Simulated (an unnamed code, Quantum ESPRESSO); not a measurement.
## K2S (Fm-3m): Raman and infrared activity

Which lines does K2S (Fm-3m) show in Raman and infrared spectra?

Method: DFT LDA, scalar-relativistic, plane waves, PseudoDojo norm-conserving pseudopotentials, in Quantum ESPRESSO 8.0 development, patched.

## 1. The structure

The structure is cubic, space group Fm-3m (No. 225). The conventional cell has a = 7.391 Å, b = 7.391 Å, c = 7.391 Å, α = 90.00°, β = 90.00°, γ = 90.00°. Nearest to K lie 4 S at 3.20 Å. S has 8 K at 3.20 Å nearest. Farther neighbours and most contacts between anions are not listed.

## 2. A first look

A cheap run with smearing and empty bands tells whether the crystal has a gap, which decides between fixed occupations and smearing later on.

probe.in

```
 &control
    calculation='scf',
    prefix='x',
    outdir='./tmp',
    pseudo_dir='./pseudo',
    tprnfor=.true.,
    tstress=.true.,
    verbosity='high',
 /
 &system
    ibrav=2,
    celldm(1)=13.96696579,
    nat=3,
    ntyp=2,
    ecutwfc=64.0,
    occupations='smearing',
    smearing='gaussian',
    degauss=0.01,
 /
 &electrons
    conv_thr=1.0d-07,
    mixing_beta=0.7,
    electron_maxstep=100,
 /
ATOMIC_SPECIES
 K      39.0983  K.upf
 S      32.0600  S.upf
ATOMIC_POSITIONS crystal
 K      0.750000000   0.750000000   0.750000000
 K      0.250000000   0.250000000   0.250000000
 S      0.000000000   0.000000000   0.000000000
K_POINTS automatic
 4 4 4 0 0 0
```

The run is started by

```
> OMP_NUM_THREADS=1 mpirun -n 4 pw.x -nk 4 -in probe.in > probe.out
```

What it wrote:

```text
[banners, grids, parts of the stress and lines that vanish by symmetry left out]
Program PWSCF v.8.0dev
     bravais-lattice index     =            2
     lattice parameter (alat)  =      13.9670  a.u.
[...]
kinetic-energy cutoff     =      64.0000  Ry
     charge density cutoff     =     256.0000  Ry
     scf convergence threshold =      1.0E-07
[...]
Exchange-correlation= SLA-PW-NOGX-NOGC
                           (   1   4   0   0   0   0   0)
[...]
48 Sym. Ops., with inversion, found
[...]
(     0          1          0      )
                  (     0          0          1      )
[...]
(  0.0000000  1.0000000  0.0000000 )
                  (  0.0000000  0.0000000  1.0000000 )
[...]
(     1          0         -1      )
                  (     0          0         -1      )
[...]
(     0          1         -1      )
                  (     0          1          0      )
[...]
( -1.0000000  0.0000000  0.0000000 )
                  (  0.0000000  1.0000000  0.0000000 )
[...]
number of k points=     8  Gaussian smearing, width (Ry)=  0.0100
[...]
End of self-consistent calculation
[...]
the Fermi energy is     3.7818 ev
!    total energy              =    -142.04544199 Ry
[...]
convergence has been achieved in   9 iterations
[...]
atom    1 type  1   force =     0.00000000   -0.00000000    0.00000000
     atom    2 type  1   force =    -0.00000000    0.00000000   -0.00000000
     atom    3 type  2   force =     0.00000000    0.00000000    0.00000000
[...]
Total force =     0.000000     Total SCF correction =     0.000000
[...]
total   stress  (Ry/bohr**3)                   (kbar)     P=      -17.04
[...]
XML data file, charge density, pseudopotentials, collected wavefunctions

   JOB DONE.
```

Run time: 6 s. Hardware: 4 MPI ranks of Arm Neoverse V1, shared host; 24 s of CPU time.

Numbers from this step:

```yaml
volume_per_atom: 33.65 Å³
pressure: -1.704 GPa
gap_on_the_k_mesh: 2.119 eV
```

A gap of 2.1 eV opens on this mesh, so the crystal is taken as an insulator; the start stands at -1.7 GPa.

## 3. Relaxation

Frequencies change by per cents with a per cent of volume, so the structure is first brought to rest at this level of theory.

relax.in

```
 &control
    calculation='vc-relax',
    prefix='x',
    outdir='./tmp',
    pseudo_dir='./pseudo',
    tprnfor=.true.,
    tstress=.true.,
    forc_conv_thr=2.0d-05,
    etot_conv_thr=1.0d-07,
    nstep=40,
 /
 &system
    ibrav=2,
    celldm(1)=13.96696579,
    nat=3,
    ntyp=2,
    ecutwfc=64.0,
    occupations='fixed',
    nbnd=14,
 /
 &electrons
    conv_thr=1.0d-11,
    mixing_beta=0.7,
    electron_maxstep=100,
 /
 &ions
 /
 &cell
    press_conv_thr=0.2,
 /
ATOMIC_SPECIES
 K      39.0983  K.upf
 S      32.0600  S.upf
ATOMIC_POSITIONS crystal
 K      0.750000000   0.750000000   0.750000000
 K      0.250000000   0.250000000   0.250000000
 S      0.000000000   0.000000000   0.000000000
K_POINTS automatic
 6 6 6 0 0 0
```

The run is started by

```
> OMP_NUM_THREADS=1 mpirun -n 4 pw.x -nk 4 -in relax.in > relax.out
```

What it wrote:

```text
[banners, grids, parts of the stress and lines that vanish by symmetry left out]
[banner, memory and clock lines left out]
Program PWSCF v.8.0dev

[...]
kinetic-energy cutoff     =      64.0000  Ry
     charge density cutoff     =     256.0000  Ry
     scf convergence threshold =      1.0E-11
[...]
energy convergence thresh.=      1.0E-07
     force convergence thresh. =      2.0E-05
     press convergence thresh. =      2.0E-01
     Exchange-correlation= SLA-PW-NOGX-NOGC
                           (   1   4   0   0   0   0   0)
[...]
48 Sym. Ops., with inversion, found
[...]
number of k points=    16
[...]
End of self-consistent calculation
[...]
highest occupied, lowest unoccupied level (ev):     2.4090    4.5279
!    total energy              =    -142.04547885 Ry
[...]
convergence has been achieved in  12 iterations
[...]
atom    1 type  1   force =     0.00000000    0.00000000    0.00000000
     atom    2 type  1   force =     0.00000000    0.00000000    0.00000000
     atom    3 type  2   force =    -0.00000000   -0.00000000   -0.00000000
     Total force =     0.000000     Total SCF correction =     0.000000
[...]
total   stress  (Ry/bohr**3)                   (kbar)     P=      -17.04
[...]
number of bfgs steps    =   0
[...]
CELL_PARAMETERS (alat= 13.96696579)
[...]
ATOMIC_POSITIONS (crystal)
K                0.7500000000        0.7500000000        0.7500000000
K                0.2500000000        0.2500000000        0.2500000000
S                0.0000000000       -0.0000000000        0.0000000000
[...]
New effective cutoffs (rho, wfc):  256.47   64.37
[...]
End of self-consistent calculation
[...]
highest occupied, lowest unoccupied level (ev):     2.4655    4.6043
!    total energy              =    -142.04613254 Ry
[...]
convergence has been achieved in   7 iterations
[...]
atom    1 type  1   force =     0.00000000    0.00000000    0.00000000
     atom    2 type  1   force =    -0.00000000   -0.00000000   -0.00000000
     atom    3 type  2   force =     0.00000000    0.00000000    0.00000000
     Total force =     0.000000     Total SCF correction =     0.000000
[...]
total   stress  (Ry/bohr**3)                   (kbar)     P=      -15.55
[...]
number of bfgs steps    =   1
[...]
WARNING: bfgs curvature condition failed, Theta= 0.881
[...]
CELL_PARAMETERS (alat= 13.96696579)
[...]
ATOMIC_POSITIONS (crystal)
K                0.7500000000        0.7500000000        0.7500000000
[...]
New effective cutoffs (rho, wfc):  258.72   64.93
[...]
End of self-consistent calculation
[...]
highest occupied, lowest unoccupied level (ev):     2.5518    4.7208
!    total energy              =    -142.04699239 Ry
[...]
convergence has been achieved in   8 iterations
[...]
atom    1 type  1   force =     0.00000000    0.00000000   -0.00000000
     atom    2 type  1   force =    -0.00000000   -0.00000000    0.00000000
     atom    3 type  2   force =     0.00000000    0.00000000   -0.00000000
     Total force =     0.000000     Total SCF correction =     0.000000
[...]
total   stress  (Ry/bohr**3)                   (kbar)     P=      -13.22
[...]
number of bfgs steps    =   2
[...]
CELL_PARAMETERS (alat= 13.96696579)
[...]
atom    2 type  1   force =    -0.00000000   -0.00000000    0.00000000
[...]
Total force =     0.000000     Total SCF correction =     0.000000
[...]
total   stress  (Ry/bohr**3)                   (kbar)     P=       -3.04
[...]
number of bfgs steps    =   4
[...]
CELL_PARAMETERS (alat= 13.96696579)
[...]
ATOMIC_POSITIONS (crystal)
[...]
New effective cutoffs (rho, wfc):  269.91   67.74
[...]
highest occupied, lowest unoccupied level (ev):     2.9941    5.3115
!    total energy              =    -142.04890842 Ry
[...]
convergence has been achieved in   8 iterations
[...]
Total force =     0.000000     Total SCF correction =     0.000000
[...]
total   stress  (Ry/bohr**3)                   (kbar)     P=        0.22
[...]
number of bfgs steps    =   5
[...]
CELL_PARAMETERS (alat= 13.96696579)
[...]
ATOMIC_POSITIONS (crystal)
[...]
New effective cutoffs (rho, wfc):  269.74   67.70
[...]
highest occupied, lowest unoccupied level (ev):     2.9872    5.3024
!    total energy              =    -142.04890886 Ry
[...]
convergence has been achieved in   7 iterations
[...]
atom    2 type  1   force =     0.00000000    0.00000000    0.00000000
     atom    3 type  2   force =     0.00000000    0.00000000   -0.00000000
     Total force =     0.000000     Total SCF correction =     0.000000
[...]
total   stress  (Ry/bohr**3)                   (kbar)     P=       -0.00
[...]
number of bfgs steps    =   6
[...]
small trust_radius: resetting bfgs history
[...]
CELL_PARAMETERS (alat= 13.96696579)
[...]
ATOMIC_POSITIONS (crystal)
[...]
New effective cutoffs (rho, wfc):  269.74   67.70
[...]
End of self-consistent calculation
[...]
highest occupied, lowest unoccupied level (ev):     2.9872    5.3024
!    total energy              =    -142.04890886 Ry
[...]
convergence has been achieved in   1 iterations
[...]
atom    1 type  1   force =    -0.00000000    0.00000000    0.00000000
     atom    2 type  1   force =     0.00000000   -0.00000000    0.00000000
     atom    3 type  2   force =    -0.00000000    0.00000000   -0.00000000
     Total force =     0.000000     Total SCF correction =     0.000000
[...]
total   stress  (Ry/bohr**3)                   (kbar)     P=       -0.00
[...]
bfgs converged in   8 scf cycles and   7 bfgs steps
[...]
End of BFGS Geometry Optimization
     Final enthalpy           =    -142.0489088586 Ry
     File ./tmp/x.bfgs deleted, as requested
[...]
CELL_PARAMETERS (alat= 13.96696579)
[...]
ATOMIC_POSITIONS (crystal)
[...]
K                0.2500000000        0.2500000000        0.2500000000
S               -0.0000000000        0.0000000000        0.0000000000
[...]
Final scf calculation at the relaxed structure.
[...]
kinetic-energy cutoff     =      64.0000  Ry
     charge density cutoff     =     256.0000  Ry
     scf convergence threshold =      1.0E-13
[...]
press convergence thresh. =      2.0E-01
     Exchange-correlation= SLA-PW-NOGX-NOGC
                           (   1   4   0   0   0   0   0)
[...]
48 Sym. Ops., with inversion, found
[...]
number of k points=    16
[...]
End of self-consistent calculation
[...]
highest occupied, lowest unoccupied level (ev):     2.9872    5.3024
!    total energy              =    -142.04870887 Ry
[...]
convergence has been achieved in  13 iterations
[...]
atom    1 type  1   force =     0.00000000    0.00000000   -0.00000000
     atom    2 type  1   force =     0.00000000   -0.00000000    0.00000000
     atom    3 type  2   force =     0.00000000    0.00000000   -0.00000000
     Total force =     0.000000     Total SCF correction =     0.000000
[...]
total   stress  (Ry/bohr**3)                   (kbar)     P=       -0.55
[...]
XML data file, charge density, pseudopotentials, collected wavefunctions
```

The job ended after 74 s (4 MPI ranks; 4.9 min of CPU time).

The steps of the relaxation:

| step | energy less that of the first step (eV) | largest force (eV/Å) | pressure (GPa) | volume (Å³) |
| --- | --- | --- | --- | --- |
| 1 | 0.0000 | 0.0000 | -1.70 | 100.94 |
| 2 | -0.0089 | 0.0000 | -1.56 | 100.06 |
| 3 | -0.0206 | 0.0000 | -1.32 | 98.76 |
| 4 | -0.0343 | 0.0000 | -0.94 | 96.83 |
| 5 | -0.0455 | 0.0000 | -0.30 | 93.98 |
| 6 | -0.0467 | 0.0000 | 0.02 | 92.68 |
| 7 | -0.0467 | 0.0000 | 0.00 | 92.77 |
| 8 | -0.0467 | 0.0000 | 0.00 | 92.77 |
| 9 | -0.0439 | 0.0000 | -0.06 | 92.77 |

| conventional cell, symmetrised | before | after | change |
| --- | --- | --- | --- |
| a (Å) | 7.391 | 7.186 | -2.8 % |
| b (Å) | 7.391 | 7.186 | -2.8 % |
| c (Å) | 7.391 | 7.186 | -2.8 % |
| volume (Å³/atom) | 33.65 | 30.92 | -8.1 % |

The relaxed structure:

```xyz
3
Lattice="-3.5930 0.0000 3.5930 0.0000 3.5930 3.5930 -3.5930 3.5930 0.0000" Properties=species:S:1:pos:R:3 pbc="T T T"
K    -5.3895    5.3895    5.3895
K    -1.7965    1.7965    1.7965
S     0.0000    0.0000    0.0000
```

The last row of the table of steps is pw.x's closing run on a basis chosen anew for the final cell, so its energy can jump.

Read from the output:

```yaml
volume_per_atom: 30.92 Å³
pressure: -0.05500 GPa
gap_on_the_k_mesh: 2.315 eV
```

The volume changes by -8.1 % from the cell with which this run began.

## 4. Ground state

The response is built on this ground state, so it is converged far tighter than an energy would need. With a gap, occupations are fixed, which also allows the response to an electric field.

scf.in

```
 &control
    calculation='scf',
    prefix='x',
    outdir='./tmp',
    pseudo_dir='./pseudo',
    tprnfor=.true.,
    tstress=.true.,
 /
 &system
    ibrav=2,
    celldm(1)=13.57969557,
    nat=3,
    ntyp=2,
    ecutwfc=64.0,
    occupations='fixed',
    nbnd=14,
 /
 &electrons
    conv_thr=1.0d-12,
    mixing_beta=0.7,
    electron_maxstep=100,
 /
ATOMIC_SPECIES
 K      39.0983  K.upf
 S      32.0600  S.upf
ATOMIC_POSITIONS crystal
 K      0.750000000   0.750000000   0.750000000
 K      0.250000000   0.250000000   0.250000000
 S      0.000000000   0.000000000   0.000000000
K_POINTS automatic
 6 6 6 0 0 0
```

The run is started by

```
> OMP_NUM_THREADS=1 mpirun -n 4 pw.x -nk 4 -in scf.in > scf.out
```

What it wrote:

```text
[banners, grids, parts of the stress and lines that vanish by symmetry left out]
[banner, memory and clock lines left out]
Program PWSCF v.8.0dev

[...]
kinetic-energy cutoff     =      64.0000  Ry
     charge density cutoff     =     256.0000  Ry
     scf convergence threshold =      1.0E-12
[...]
Exchange-correlation= SLA-PW-NOGX-NOGC
                           (   1   4   0   0   0   0   0)
[...]
48 Sym. Ops., with inversion, found
[...]
number of k points=    16
[...]
End of self-consistent calculation
[...]
highest occupied, lowest unoccupied level (ev):     2.9872    5.3024
!    total energy              =    -142.04870887 Ry
[...]
convergence has been achieved in  13 iterations
[...]
atom    1 type  1   force =     0.00000000    0.00000000    0.00000000
     atom    2 type  1   force =     0.00000000    0.00000000    0.00000000
     atom    3 type  2   force =     0.00000000    0.00000000    0.00000000
     Total force =     0.000000     Total SCF correction =     0.000000
[...]
total   stress  (Ry/bohr**3)                   (kbar)     P=       -0.55
[...]
XML data file, charge density, pseudopotentials, collected wavefunctions
```

Elapsed: 11 s, on 4 MPI ranks.

The cell stands at -0.055 GPa, close enough for phonons.

[end of part 1 of 3]

[Host names and launcher messages were left out of these logs when they were recorded.]

[Logs are printed without paths, hosts, clocks, repeated set-up lines and the standing remarks that a program may print on its own settings, such as how far it seeks lower states.]

[Hosts, paths, dates, database ids (printed as entryN), source tags and the programs' standing remarks are cut or masked in the printed files.]
